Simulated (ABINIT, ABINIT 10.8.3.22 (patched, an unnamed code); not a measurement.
**InP (F-43m): bands and cutoff in G0W0 with ABINIT**

What does each rung of G0W0 on InP (F-43m) cost, and what does it buy?

Main program and level: ABINIT 10.8.3.22 (patched build); PBE and many-body steps on it, plane waves.

The database entry behind the starting cell differs from later determinations by our own check (0.1 to 0.3 % short, probably kX units), so it need not match the best structure at ambient conditions.

## Step 1: The starting structure

The structure is cubic, space group F-43m (No. 216). The conventional cell has a = 5.861 Å, b = 5.861 Å, c = 5.861 Å, α = 90.00°, β = 90.00°, γ = 90.00°. Nearest to In lie 4 P at 2.54 Å. Nearest to P lie 4 In at 2.54 Å. Farther neighbours are not listed.

The cell and positions come from the Crystallography Open Database and are kept as given unless a step says otherwise.

## Step 2: Empty states on the mesh, 4×4×4 mesh, 98 bands

This step: ABINIT 10.8.3.22 (patched build); DFT, PBE, plane waves, norm-conserving pseudopotentials.

The sums over transitions need many empty states on a uniform mesh; this step solves for them.

The input, run.abi:

```
acell 3*1.0 Angstrom
rprim 
  0.000000000000 2.930500000000 2.930500000000
  2.930500000000 -0.000000000000 2.930500000000
  2.930500000000 2.930500000000 0.000000000000
ntypat 2
znucl 49 15
natom 2
typat 1 2
xred 
  0.000000000000 0.000000000000 0.000000000000
  0.250000000000 0.250000000000 0.250000000000
pp_dirpath "pseudos"
pseudos "In.upf, P.upf"
ecut 31
ngkpt 4 4 4
nshiftk 1
shiftk 0 0 0
kptopt 1
chksymbreak 0
iscf -2
irdden 1
istwfk *1
nband 98
nbdbuf 8
tolwfr 1e-09
nstep 60
prtvol 0
indata_prefix "in"
outdata_prefix "out"
tmpdata_prefix "tmp"
```

Run with:

```sh
$ abinit run.abi > log
```

Numbers of over 12 decimals in the logs are rounded to 6 here.

What it wrote:

```text
.Version 10.8.3.22 of ABINIT. v10.8.2 released Aug 2026.

 Symmetries : space group F-4 3 m (#216); Bravais cF (face-center cubic)
[... echo of the input left out ...]
== DATASET  1 ==================================================================
-   mpi_nproc: 1, omp_nthreads: -1 (-1 if OMP is not activated)

--- !DatasetInfo
iteration_state: {dtset: 1, }
dimensions: {natom: 2, nkpt: 8, mband: 98, nsppol: 1, nspinor: 1, nspden: 1, mpw: 2826, }
cutoff_energies: {ecut:  31.0, pawecutdg:  -1.0, }
[...]
2.73536    2.73536    2.74328    2.75533    2.75533    2.75533    2.81355    2.81355
   2.83581    2.83581    2.83581    2.98832    2.98898    2.98964    2.99969    3.00005
   3.00195    3.00427
 prteigrs : prtvol=0 or 1, do not print more k-points.

== END DATASET(S) ==============================================================
================================================================================

 -outvars: echo values of variables after computation  --------
            nband          98
             nkpt           8
          spgroup         216
 [... the other variables as echoed above ...]

 Calculation completed.
```

Elapsed: 58 s, on 1 MPI rank of Intel Xeon Platinum 8375C at 2.90GHz (Ice Lake), shared host; peak memory 0.09 GiB.

This step gave:

| Property | Result |
| --- | --- |
| gap | 0.7094 eV |
| k of the valence top | 0, 0, 0 |
| k of the conduction bottom | 0, 0, 0 |
| least direct gap | 0.7094 eV |
| k points computed | 8 |
| lowest point of the top converged band, above the valence top | 68.9618 eV |

On this mesh the gap is 0.709 eV.

The density comes from a self-consistent run that is not shown.

## Step 3: Screening, 4×4×4 mesh, 19 bands, screening to 62.6 eV

The RPA dielectric matrix is built and inverted for each q.

This step: RPA screening on PBE, plane waves, norm-conserving pseudopotentials.

Changes to run.abi since step 2:

```diff
@@ -20,10 +20,11 @@
 chksymbreak 0
-iscf -2
-irdden 1
 istwfk *1
-nband 98
-nbdbuf 8
-tolwfr 1e-09
-nstep 60
-prtvol 0
+occopt 1
+irdwfk 1
+optdriver 3
+nband 19
+ecuteps 2.3
+inclvkb 2
+awtr 1
+symchi 1
 indata_prefix "in"
```

Run with:

```sh
$ abinit run.abi > log
```

What it wrote:

```text
.Version 10.8.3.22 of ABINIT. v10.8.2 released Aug 2026.

 Symmetries : space group F-4 3 m (#216); Bravais cF (face-center cubic)
[... echo of the input left out ...]
== DATASET  1 ==================================================================
-   mpi_nproc: 1, omp_nthreads: -1 (-1 if OMP is not activated)

--- !DatasetInfo
iteration_state: {dtset: 1, }
dimensions: {natom: 2, nkpt: 8, mband: 19, nsppol: 1, nspinor: 1, nspden: 1, mpw: 2826, }
cutoff_energies: {ecut:  31.0, pawecutdg:  -1.0, }
electrons: {nelect:   1.80000000E+01, charge:   0.00000000E+00, occopt:   1.00000000E+00, tsmear:   1.00000000E-02, }

 SCREENING: Calculation of the susceptibility and dielectric matrices

 Based on a program developped by R.W. Godby, V. Olevano, G. Onida, and L. Reining.
 Incorporated in ABINIT by V. Olevano, G.-M. Rignanese, and M. Torrent.
.Using double precision arithmetic ; gwpc =  8

[... cell and pseudopotentials left out ...]
--------------------------------------------------------------------------------

 ==== K-mesh for the wavefunctions ====
 Number of points in the irreducible wedge :     8
[... list of points left out ...]
 Together with 24 symmetry operations and time-reversal symmetry
 yields    64 points in the full Brillouin Zone.

 ==== Q-mesh for the screening function ====
 Number of points in the irreducible wedge :     8
[... list of points left out ...]
 Together with 24 symmetry operations and time-reversal symmetry
 yields    64 points in the full Brillouin Zone.

 setmesh: FFT mesh size selected  =    25x   25x   25
          total number of points  =        15625

 vcoul_init : cutoff-mode = AUXILIARY_FUNCTION
 q-points for optical limit:   1
     1)      0.000010    0.000020    0.000030

- screening: taking advantage of time-reversal symmetry
- Maximum band index for partially occupied states nbvw = 9
- Remaining bands to be divided among processors   nbcw = 10
- Number of bands treated by each node ~10

 Number of electrons calculated from density =   18.0000; Expected =   18.0000
 average of density, n =  0.052993
 r_s =    1.6516
 omega_plasma =   22.2058 [eV]

 calculating chi0 at frequencies [eV] :
  1    0.000000E+00    0.000000E+00
  2    0.000000E+00    2.220578E+01

--------------------------------------------------------------------------------
  q-point number  1        q = ( 0.000000, 0.000000, 0.000000) [r.l.u.]
--------------------------------------------------------------------------------
[... chi0 elements left out ...]
 For q-point:  0.000010 0.000020 0.000030
  dielectric constant =  42.8959
  dielectric constant without local fields =  45.4386

  Average fulfillment of the sum rule on Im[epsilon] for q-point    1 :     17.52  [%]
[... wings left out ...]
  q-point number  2        q = ( 0.250000, 0.000000, 0.000000) [r.l.u.]
--------------------------------------------------------------------------------
[... chi0 elements left out ...]
  Average fulfillment of the sum rule on Im[epsilon] for q-point    2 :     42.64  [%]

 [... 6 further q-points ...]
```

Run time: 4.9 s. Hardware: 1 MPI rank; peak memory 0.14 GiB.

Numbers from this step:

| Item | Value |
| --- | --- |
| ε∞ with local fields, on this mesh, along the program's q direction | 42.90 |
| the same without local fields | 45.44 |
| plasma frequency | 22.21 eV |
| plane waves in the screening matrix | 59 |

Local fields lower ε∞ by 6 %. On a Γ-centred mesh this coarse the value itself is usually too large, while a short band sum pulls it down.

## Step 4: 19 bands, 62.6 eV

The self-energy is evaluated for the states that the input lists, and the levels follow from it, in one-shot runs by the linearised quasiparticle equation.

This step: G0W0 on PBE, plane waves, norm-conserving pseudopotentials.

Changes to run.abi since step 3:

```diff
@@ -23,8 +23,15 @@
 irdwfk 1
-optdriver 3
+optdriver 4
 nband 19
+gwcalctyp 0
+ecutsigx 31
+symsigma 1
+nkptgw 1
+kptgw 
+  0.0000000000 0.0000000000 0.0000000000
+bdgw 
+  7 13
 ecuteps 2.3
-inclvkb 2
-awtr 1
-symchi 1
+irdscr 1
+ppmodel 1
 indata_prefix "in"
```

Run with:

```sh
$ abinit run.abi > log
```

What it wrote:

```text
.Version 10.8.3.22 of ABINIT. v10.8.2 released Aug 2026.

 Symmetries : space group F-4 3 m (#216); Bravais cF (face-center cubic)
[... echo of the input left out ...]
== DATASET  1 ==================================================================
-   mpi_nproc: 1, omp_nthreads: -1 (-1 if OMP is not activated)

--- !DatasetInfo
iteration_state: {dtset: 1, }
dimensions: {natom: 2, nkpt: 8, mband: 19, nsppol: 1, nspinor: 1, nspden: 1, mpw: 2826, }
cutoff_energies: {ecut:  31.0, pawecutdg:  -1.0, }
electrons: {nelect:   1.80000000E+01, charge:   0.00000000E+00, occopt:   1.00000000E+00, tsmear:   1.00000000E-02, }

 SIGMA: Calculation of the GW corrections

 Based on a program developped by R.W. Godby, V. Olevano, G. Onida, and L. Reining.
 Incorporated in ABINIT by V. Olevano, G.-M. Rignanese, and M. Torrent.
.Using double precision arithmetic ; gwpc =  8

[... cell and pseudopotentials left out ...]
--------------------------------------------------------------------------------

 ==== K-mesh for the wavefunctions ====
 Number of points in the irreducible wedge :     8
[... list of points left out ...]
 Together with 24 symmetry operations and time-reversal symmetry
 yields    64 points in the full Brillouin Zone.

 ==== Q-mesh for screening function ====
 Number of points in the irreducible wedge :     8
[... list of points left out ...]
 Together with 24 symmetry operations and time-reversal symmetry
 yields    64 points in the full Brillouin Zone.

 vcoul_init : cutoff-mode = AUXILIARY_FUNCTION
 q-points for optical limit:   1
     1)      0.000010    0.000020    0.000030
 setmesh: FFT mesh size selected  =    40x   40x   40
          total number of points  =        64000

 Number of electrons calculated from density =   18.0000; Expected =   18.0000
 average of density, n =  0.052993
 r_s =    1.6516
 omega_plasma =   22.2058 [eV]

 === KS Band Gaps ===
  >>>> For spin  1
   Minimum direct gap =   0.7094 [eV], located at k-point      :   0.0000  0.0000  0.0000
   Fundamental gap    =   0.7094 [eV], Top of valence bands at :   0.0000  0.0000  0.0000
                                       Bottom of conduction at :   0.0000  0.0000  0.0000
 SIGMA fundamental parameters:
 PLASMON POLE MODEL  1
 number of plane-waves for SigmaX                 2741
 number of plane-waves for SigmaC and W             59
 number of plane-waves for wavefunctions          2741
 number of bands                                    19
 number of independent spin polarizations            1
 number of spinorial components                      1
 number of k-points in IBZ                           8
 number of q-points in IBZ                           8
 number of symmetry operations                      24
 number of k-points in BZ                           64
 number of q-points in BZ                           64
 number of frequencies for dSigma/dE                 9
 frequency step for dSigma/dE [eV]                0.25
 number of omega for Sigma on real axis              0
 max omega for Sigma on real axis  [eV]           0.00
 zcut for avoiding poles [eV]                     0.10

 EPSILON^-1 parameters (SCR file):
 dimension of the eps^-1 matrix on file             59
 dimension of the eps^-1 matrix used                59
 number of plane-waves for wavefunctions          2741
 number of bands                                    19
 number of q-points in IBZ                           8
 number of frequencies                               2
 number of real frequencies                          1
 number of imag frequencies                          1

 matrix elements of self-energy operator (all in [eV])

 Perturbative Calculation

--- !SelfEnergy_ee
iteration_state: {dtset: 1, }
kpoint     : [   0.000,    0.000,    0.000, ]
spin       : 1
KS_gap     :    0.709
QP_gap     :    1.073
Delta_QP_KS:    0.363
data: !SigmaeeData |
     Band     E0 <VxcDFT>   SigX SigC(E0)      Z dSigC/dE  Sig(E)    E-E0       E
        7   4.474 -12.528 -14.199   2.396   0.779  -0.283 -11.963   0.565   5.039
        8   4.474 -12.528 -14.199   2.396   0.779  -0.283 -11.963   0.565   5.039
        9   4.474 -12.528 -14.199   2.396   0.779  -0.283 -11.963   0.565   5.039
       10   5.183 -11.291  -7.493  -2.629   0.795  -0.259 -10.363   0.928   6.111
       11   8.562 -10.216  -6.368  -2.743   0.802  -0.247  -9.329   0.887   9.448
       12   8.562 -10.216  -6.368  -2.743   0.802  -0.247  -9.329   0.887   9.448
       13   8.562 -10.216  -6.368  -2.743   0.802  -0.247  -9.329   0.887   9.448

== END DATASET(S) ==============================================================
================================================================================

 -outvars: echo values of variables after computation  --------
           etotal      0.0000000000E+00
            nband          19
             nkpt           8
          spgroup         216
 [... the other variables as echoed above ...]

 Calculation completed.
```

The job ended after 2.8 s (1 MPI rank; peak memory 0.17 GiB).

This step gave:

```yaml
g0w0_gap_on_the_points_computed: 1.072 eV
starting_gap_on_the_mesh: 0.7094 eV
k_of_the_valence_top: 0, 0, 0
k_of_the_conduction_bottom: 0, 0, 0
z_at_the_valence_top: 0.779
z_at_the_conduction_bottom: 0.795
least_direct_g0w0_gap_on_the_computed_points: 1.072 eV
```

The gap on the mesh goes from 0.71 eV to 1.07 eV, a correction of +0.36 eV.

## Step 5: Screening, 4×4×4 mesh, 42 bands, screening to 114.3 eV

This step: RPA screening on PBE, plane waves, norm-conserving pseudopotentials.

Changes to run.abi since step 4:

```diff
@@ -23,15 +23,8 @@
 irdwfk 1
-optdriver 4
-nband 19
-gwcalctyp 0
-ecutsigx 31
-symsigma 1
-nkptgw 1
-kptgw 
-  0.0000000000 0.0000000000 0.0000000000
-bdgw 
-  7 13
-ecuteps 2.3
-irdscr 1
-ppmodel 1
+optdriver 3
+nband 42
+ecuteps 4.2
+inclvkb 2
+awtr 1
+symchi 1
 indata_prefix "in"
```

Run with:

```sh
$ abinit run.abi > log
```

What it wrote:

```text
.Version 10.8.3.22 of ABINIT. v10.8.2 released Aug 2026.

 Symmetries : space group F-4 3 m (#216); Bravais cF (face-center cubic)
[... echo of the input left out ...]
== DATASET  1 ==================================================================
-   mpi_nproc: 1, omp_nthreads: -1 (-1 if OMP is not activated)

--- !DatasetInfo
iteration_state: {dtset: 1, }
dimensions: {natom: 2, nkpt: 8, mband: 42, nsppol: 1, nspinor: 1, nspden: 1, mpw: 2826, }
cutoff_energies: {ecut:  31.0, pawecutdg:  -1.0, }
electrons: {nelect:   1.80000000E+01, charge:   0.00000000E+00, occopt:   1.00000000E+00, tsmear:   1.00000000E-02, }

 SCREENING: Calculation of the susceptibility and dielectric matrices

 Based on a program developped by R.W. Godby, V. Olevano, G. Onida, and L. Reining.
 Incorporated in ABINIT by V. Olevano, G.-M. Rignanese, and M. Torrent.
.Using double precision arithmetic ; gwpc =  8

[... cell and pseudopotentials left out ...]
--------------------------------------------------------------------------------

 ==== K-mesh for the wavefunctions ====
 Number of points in the irreducible wedge :     8
[... list of points left out ...]
 Together with 24 symmetry operations and time-reversal symmetry
 yields    64 points in the full Brillouin Zone.

 ==== Q-mesh for the screening function ====
 Number of points in the irreducible wedge :     8
[... list of points left out ...]
 Together with 24 symmetry operations and time-reversal symmetry
 yields    64 points in the full Brillouin Zone.

 setmesh: FFT mesh size selected  =    27x   27x   27
          total number of points  =        19683

 vcoul_init : cutoff-mode = AUXILIARY_FUNCTION
 q-points for optical limit:   1
     1)      0.000010    0.000020    0.000030

- screening: taking advantage of time-reversal symmetry
- Maximum band index for partially occupied states nbvw = 9
- Remaining bands to be divided among processors   nbcw = 33
- Number of bands treated by each node ~33

 Number of electrons calculated from density =   18.0000; Expected =   18.0000
 average of density, n =  0.052993
 r_s =    1.6516
 omega_plasma =   22.2058 [eV]

 calculating chi0 at frequencies [eV] :
  1    0.000000E+00    0.000000E+00
  2    0.000000E+00    2.220578E+01

--------------------------------------------------------------------------------
  q-point number  1        q = ( 0.000000, 0.000000, 0.000000) [r.l.u.]
--------------------------------------------------------------------------------
[... chi0 elements left out ...]
 For q-point:  0.000010 0.000020 0.000030
  dielectric constant =  42.9793
  dielectric constant without local fields =  45.5240

  Average fulfillment of the sum rule on Im[epsilon] for q-point    1 :     46.16  [%]
[... wings left out ...]
  q-point number  2        q = ( 0.250000, 0.000000, 0.000000) [r.l.u.]
--------------------------------------------------------------------------------
[... chi0 elements left out ...]
  Average fulfillment of the sum rule on Im[epsilon] for q-point    2 :     67.30  [%]

 [... 6 further q-points ...]
```

Wall time 16 s (1 MPI rank); peak memory 0.18 GiB.

Numbers from this step:

* ε∞ with local fields, on this mesh, along the program's q direction: 42.98
* the same without local fields: 45.52
* plasma frequency: 22.21 eV
* plane waves in the screening matrix: 137

(Continued in part 2 of 2.)

[Paths, hosts, dates, memory and timing lines, banners, echoed tables and standing remarks are left out of the program output.]

[Logs are printed without paths, hosts, clocks, repeated set-up lines and the standing remarks that a program may print on its own settings, such as how far it seeks lower states.]

[Runs of the session that timed out or met a known fault of the program may be left out.]

[Hosts, paths, dates, database ids (printed as entryN), source tags and the programs' standing remarks are cut or masked in the printed files.]

[G0W0 gaps are taken among the corrected bands and points alone; a level outside them can change the order at an edge.]

[Where the unnamed code stands beside ABINIT at settings called matched, ABINIT's density can come from a denser mesh and the files from another edition; pairs whose starting gaps differed by over 0.03 eV were left out, so agreement reads better than it is.]
